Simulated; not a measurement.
**PtSe2 (1T monolayer): band gap by G0W0 on LDA**

Aim: the quasiparticle gap of PtSe2 (1T monolayer), starting from LDA.

Calculated with an electronic-structure code; LDA, then G0W0 on it, plane waves, PAW.

**Experimental background.**

- Gap 1.9 ± 0.05 eV: quasiparticle gap from STS, domains aligned with graphene; scanning tunneling spectroscopy; 8.5 K; monolayer (MBE-grown monolayer on epitaxial bilayer graphene, twist angle near 0 deg) on bilayer graphene on SiC(0001) (“Angular dependence of the interlayer coupling at the interface between two dimensional materials 1T-PtSe2 and graphene”, 2023, arxiv:2311.08165).

- Gap 2 ± 0.1 eV: quasiparticle gap of the first layer from STS; scanning tunnelling spectroscopy; 77 K; monolayer (MBE-grown first layer on HOPG) on HOPG (“Precise Layer-Dependent Electronic Structure of MBE-Grown PtSe2”, 2021, arxiv:2105.03334).

- Gap 1.95 ± 0.05 eV: quasiparticle gap of 1 ML from STS, average over islands; scanning tunnelling spectroscopy; monolayer (MBE-grown monolayer islands on bilayer graphene) on bilayer graphene on SiC(0001) (“Atomic-layer controlled THz Spintronic emission from Epitaxially grown Two dimensional PtSe2/ferromagnet heterostructures”, 2023, arxiv:2305.06895).

Most raw output is cut from this account.

**1. Starting point**

The cell holds 3 atoms: 1 Pt and 2 Se. Cell: a = 3.750 Å, b = 3.750 Å, c = 32.400 Å, α = 90.0°, β = 90.0°, γ = 120.0°. Vacuum lies along c.

The start is a generated structure, not a measured one. Spin-orbit coupling is left out unless a step names it. The default PAW set here is soft_2. Its files were made with PBE. The Coulomb interaction is cut off across the vacuum.

**2. Relaxing the structure**

Gaps follow bond lengths, so the structure is brought to rest first.

This step: DFT, LDA, plane waves, PAW.

input.yaml

```yaml
crystal:
  lattice:
    - [3.75, 0.0, 0.0]
    - [-1.875, 3.2475952642, 0.0]
    - [0.0, 0.0, 32.4]
  atoms:
    - { symbol: Pt, position: [0.0, 0.0, 0.5] }
    - { symbol: Se, position: [0.3333333333, 0.6666666667, 0.5404320988] }
    - { symbol: Se, position: [0.6666666667, 0.3333333333, 0.4595679012] }
  periodic: [true, true, false]
kpoints:
  mp_grid: { grid: [6, 6, 1] }
hamiltonian:
  xc: lda
scf:
  occupations: { method: fermi_dirac, width: 0.02 }
relax:
  f_tol: 0.01
  max_steps: 100
  cell: {}
```

Run with:

```console
$ dft run input.yaml --threads 3 --pin off --max-ram 92160MiB --backend cuda --events-out ev --progress --plain --runs-dir out --devices 1 --max-vram 13GiB
```

It took 15 s on 1 × NVIDIA H100 80GB HBM3 (shared by 6 runs) with 3 threads of AMD EPYC 7R13 (Zen 3), shared host; peak memory 1 GiB.

Step by step:

```csv
step,energy less that of the first step (eV),largest force component (eV/Å),volume (Å³)
1,0.0000,0.7412,394.58
2,-0.0143,0.9077,382.99
3,-0.0764,0.0289,382.86
4,-0.0782,0.0058,380.07
5,-0.0784,0.0001,379.06
6*,-0.0778,0.0003,379.06
```

Relaxation steps marked * repeat the geometry before them on a plane-wave basis chosen anew for their cell, so energy and pressure can jump there.

Forces are held to the 12 operations that the run works with; a distortion that breaks them can't arise in this run.

```csv
cell as run,before,after,change
a (Å),3.750,3.675,-2.0 %
b (Å),3.750,3.675,-2.0 %
```

The atoms that moved most (Å, along periodic axes as changes of fractional coordinates times the final cell, across vacuum about the mean position):

```csv
atom,dx,dy,dz,length
Se2,0.000,0.000,-0.022,0.022
Se3,0.000,0.000,0.022,0.022
```

Final coordinates:

```xyz
3
Lattice="3.6755 0.0000 0.0000 -1.8377 3.1831 0.0000 0.0000 0.0000 32.4000" Properties=species:S:1:pos:R:3
Pt    0.0000    0.0000   16.2000
Se    0.0000    2.1220   17.4884
Se    1.8377    1.0610   14.9116
```

**3. The LDA band structure**

The cheap functional maps the bands first; the places of the edges decide which points the dearer methods must see.

The cell differs from the one that the last finished run ended in (c 32.400 → 28.400 Å).

input.yaml

```yaml
crystal:
  lattice:
    - [3.6754923933, 0.0, 0.0]
    - [-1.8377461967, 3.183069784, 0.0]
    - [0.0, 0.0, 28.4]
  atoms:
    - { symbol: Pt, position: [0.0, 0.0, 0.5] }
    - { symbol: Se, position: [0.3333333333, 0.6666666667, 0.5453674991] }
    - { symbol: Se, position: [0.6666666667, 0.3333333333, 0.4546325009] }
  periodic: [true, true, false]
kpoints:
  mp_grid: { grid: [6, 6, 1] }
  band_path:
    path:
      - [0, 0, 0]
      - [0.5, 0, 0]
      - [0.3333333333333, 0.3333333333333, 0]
      - [0, 0, 0]
    npoints: 10
hamiltonian:
  xc: lda
scf:
  occupations: { method: fermi_dirac, width: 0.02 }
  n_extra_bands: 5
output:
  eigenvalues: true
  forces: true
  stress: true
  write_density: true
  write_potential: true
  elf: true
  volumetric_format: npy
```

Wall time 14 s (1 × NVIDIA H100 80GB HBM3 (shared by 6 runs) with 3 threads); peak memory 0.99 GiB.

This step gave:

| Quantity | Value |
| --- | --- |
| filled bands | 25 |
| gap | 1.392 eV |
| valence top at | k = (0.033, 0.033, 0.000) |
| conduction bottom at | k = (0.250, 0.000, 0.000) |
| least direct gap | 1.601 eV |
| cell height | 28.4 Å |
| thickness between outer atoms | 2.577 Å |
| ionisation potential (top face) | 5.919 eV |
| electron affinity (top face) | 4.527 eV |

The gap is indirect, with the least direct gap 0.21 eV higher.

The electronic bands at the labelled points (eV, zero at the top of the highest nominally filled band):

```csv
point,band 22,band 23,band 24,band 25,band 26,band 27,band 28,band 29
Γ,-1.25,-0.69,0.00,0.00,3.14,3.14,4.59,5.25
halfway,-2.32,-0.61,-0.38,-0.24,1.39,2.69,5.51,6.15
M,-2.41,-2.04,-1.93,-1.48,2.53,2.86,4.70,6.07
halfway,-2.49,-2.43,-1.26,-1.01,1.99,2.34,5.54,7.25
K,-2.68,-2.38,-1.00,-1.00,1.83,1.83,6.22,8.19
halfway,-2.36,-0.91,-0.72,-0.03,1.77,1.90,6.36,6.37
Γ,-1.25,-0.69,0.00,0.00,3.14,3.14,4.59,5.25
```

Electrostatic potential energy in the ca plane at fractional y = 0.000, with atoms of Pt within 0.2 Å of it. With pseudopotentials it is smooth inside the atoms' cores, unlike the true potential.

Ten even steps from '0' (-44 eV) to '9' (0 eV), each cell a mean:
```
99999999999999999999971000179999999999999999
99999999999999999999985101589999999999999999
99999999999999999999988656889999999999999999
99999999999999999998888888888899999999999999
99999999999999999998778999877899999999999999
99999999999999999998888998888899999999999999
99999999999999999999888878888999999999999999
99999999999999999999986323789999999999999999
99999999999999999999982000389999999999999999
99999999999999999999970000179999999999999999
```
Columns run along c (16.0 Å, from fractional 0.20 to 0.76 of the cell; values clipped at the 3rd and 97th percentile), rows up along a (3.7 Å). Atoms in or near the plane, at fractional coordinates: Pt at (0.50, 0.00).

Valence density in the ca plane at fractional y = 0.000, with atoms of Pt within 0.2 Å of it. It is the smooth field of the valence electrons, not physical close to the nuclei.

Ten steps, logarithmic in the rise over the least value, from '0' (0 e/Å³) to '9' (11 e/Å³), each cell a mean:
```
00000000000000000001137999631000000000000000
00000000000000000001135777531100000000000000
00000000000000000011223444322110000000000000
00000000000000000012222222222210000000000000
00000000000000000012332222233210000000000000
00000000000000000012232222232210000000000000
00000000000000000011223333322110000000000000
00000000000000000001224565422100000000000000
00000000000000000001136898631100000000000000
00000000000000000000237999731000000000000000
```
Columns run along c (16.0 Å, from fractional 0.20 to 0.76 of the cell), rows up along a (3.7 Å). Atoms in or near the plane, at fractional coordinates: Pt at (0.50, 0.00).

**4. The quasiparticle correction**

G0W0 replaces the xc potential by the self-energy, built once from these orbitals. Only a window of levels is corrected, while the sums run over the empty bands that the input names.

This step: G0W0 on LDA, plane waves, PAW.

input.yaml, the sections that differ from step 3:

```yaml
kpoints:
  mp_grid: { grid: [6, 6, 1] }
scf:
  occupations: { method: fixed }
  convergence: { dr2_threshold: 1.0e-10 }
gw:
  n_empty_bands: 441
  ecut_chi: 70.0
  qp_bands: [v2, c2]
  qp_kpoints: band_edges
  screening: { model: contour_deformation }
# crystal, hamiltonian: as in step 3
# output: removed
```

It took 29 s on 1 × NVIDIA H100 80GB HBM3 (shared by 6 runs) with 3 threads; peak memory 1.7 GiB.

This step gave:

```yaml
bands_summed: 466
plane_waves_in_the_screening_matrix: 477
q_points_in_the_mesh: 36
g0w0_gap_on_the_mesh: 2.517 eV
k_of_the_valence_top: 0, 0, 0
k_of_the_conduction_bottom: 0, 0.1667, 0
starting_gap_on_the_mesh: 1.680 eV
z_at_the_valence_top: 0.7152
z_at_the_conduction_bottom: 0.7239
least_direct_g0w0_gap_on_the_computed_points: 2.595 eV
```

The gap on the mesh goes from 1.68 eV to 2.52 eV, a correction of +0.84 eV. Between the two edge states, bare exchange in place of the xc potential would open the gap by 4.64 eV, and correlation takes back 3.81 eV. The start differs from the 1.39 eV found before because this mesh misses an edge.

Limits: finite bands, cutoff and mesh; coarse mesh for a sheet; no spin polarisation; d states lean on the start; no spin-orbit coupling. v1 is the top filled band, c1 the lowest empty one. Levels before and after the correction, in eV, zero at the valence-band top of each column:

```csv
,conduction bottom,valence top
Kohn-Sham,1.68,0.00
G0W0,2.52,0.00
```

```csv
,level,occupation,energy (eV)
Kohn-Sham,Γ v2-v1,2,0.000
Kohn-Sham,Γ c1-c2,0,3.146
Kohn-Sham,(0 0.167 0) v2,2,-0.171
Kohn-Sham,(0 0.167 0) v1,2,-0.071
Kohn-Sham,(0 0.167 0) c1,0,1.680
Kohn-Sham,(0 0.167 0) c2,0,2.788
G0W0,Γ v2-v1,2,0.000
G0W0,Γ c1-c2,0,3.995
G0W0,(0 0.167 0) v2,2,-0.233
G0W0,(0 0.167 0) v1,2,-0.077
G0W0,(0 0.167 0) c1,0,2.517
G0W0,(0 0.167 0) c2,0,3.642
```

How the two edges are built up, in eV (the quasiparticle level is the starting level plus Σx plus Σc less Vxc):

```csv
run,edge,start,Σx,Σc,Vxc,Z,QP
G0W0,valence top,-5.92,-17.88,1.20,-16.59,0.72,-6.00
G0W0,conduction bottom,-4.24,-16.04,-2.60,-19.40,0.72,-3.49
```

**5. Spin-orbit coupling**

The many-body steps leave out spin-orbit coupling, so its effect is taken from a two-component run, with twice the bands.

This step: DFT, LDA with spin-orbit coupling, plane waves, PAW.

input.yaml, the sections that differ from step 4:

```yaml
kpoints:
  mp_grid: { grid: [6, 6, 1] }
  band_path:
    path:
      - [0.0, 0.0, 0.0]
      - [0.5, 0.0, 0.0]
      - [0.3333333333, 0.3333333333, 0.0]
      - [0.0333333333, 0.0333333333, 0.0]
      - [0.25, 0.0, 0.0]
      - [0.2, 0.0, 0.0]
    npoints: 1
scf:
  occupations: { method: fixed }
  n_extra_bands: 10
magnetization:
  noncollinear: true
  spin_orbit: true
output:
  eigenvalues: true
  forces: true
  stress: true
# crystal, hamiltonian: as in step 4
# gw: removed
```

Elapsed: 11 s, on 1 × NVIDIA H100 80GB HBM3 (shared by 6 runs) with 3 threads; peak memory 1.1 GiB; 16 s of CPU time.

Numbers from this step:

```yaml
gap: 1.202 eV
valence_top_at: Γ
conduction_bottom_at: k = (0.250, 0.000, 0.000)
least_direct_gap: 1.430 eV
cell_height: 28.4 Å
thickness_between_outer_atoms: 2.577 Å
ionisation_potential_top_face: 5.707 eV
electron_affinity_top_face: 4.505 eV
```

The gap stands −0.19 eV against LDA.

With spin-orbit coupling the LDA gap goes from 1.392 eV to 1.202 eV, a change of −0.190 eV, read at the same corners and edge points and on the mesh. Added to the G0W0 gap, 2.517 eV, it gives 2.327 eV.

**6. Results**

| Property | Result |
| --- | --- |
| LDA gap | 1.39 eV, indirect |
| G0W0 gap on the mesh | 2.52 eV, from k = Γ to k = (0.000, 0.167, 0.000) |
| with the spin-orbit change | 2.33 eV |
| GW settings | 6×6×1 mesh, 441 empty bands, screening to 70 eV |
| known limits | not at the basis limit; coarse mesh for a sheet; no spin polarisation; d states lean on the start |

The starting gap on the GW mesh lies 0.29 eV above that of the first step, which used other files or more points, so the gap over the zone is lower by roughly that much. The correction moves the gap on the mesh from 1.68 eV to 2.52 eV (+0.84 eV): the valence edge shifts by −0.08 eV and the conduction edge by +0.76 eV on the run's own scale; in a sheet such absolute shifts are far from their band limit. Z is 0.72 and 0.72 at the edges, as usual for well-defined quasiparticles. The GW step took 29 s, about 2.0 times the 14 s of the LDA step. The run is at finite bands, cutoff and mesh; with a second rung (201 bands and 38 eV gave 2.42 eV, 466 bands and 70 eV 2.52 eV), a line in one over the bands estimates the limit at 2.59 eV on this mesh. Against experiment, by G0W0@LDA with the spin-orbit change: the gap of 2.33 eV lies +0.43 eV from the measured 1.9 ± 0.05 eV (electronic, 8.5 K, on bilayer graphene on SiC(0001), 2023); the gap of 2.33 eV lies +0.33 eV from the measured 2 ± 0.1 eV (electronic, 77 K, on HOPG, 2021); the gap of 2.33 eV lies +0.38 eV from the measured 1.95 ± 0.05 eV (electronic, on bilayer graphene on SiC(0001), 2023). The computed sheet is free-standing; a substrate or cover screens it further and lowers both gap and binding, while the exciton line moves little. The step to the limit would move the fundamental gap by +0.07 eV. The calculation has static nuclei and no excitons; a measured gap holds zero-point and thermal motion, which mostly lowers it. The mesh in the plane is coarse for a sheet; gap and any exciton binding can still move on denser ones. The runs have no spin polarisation. For a closed low-spin shell that is the natural state; where a d or f shell is open it is a constraint, and the gap is then not the crystal's own. With d states at the gap, one-shot GW leans hard on its start.

[Paths, hosts, dates, memory and timing lines, banners, echoed tables and standing remarks are left out of the program output.]

[Logs are printed without paths, hosts, clocks, repeated set-up lines and the standing remarks that a program may print on its own settings, such as how far it seeks lower states.]

[Runs of the session that timed out or met a known fault of the program may be left out.]

[Cells called generated may have been cut or substituted from an entry of the Crystallography Open Database or the Materials Project.]

[Hosts, paths, dates, database ids (printed as entryN), source tags and the programs' standing remarks are cut or masked in the printed files.]
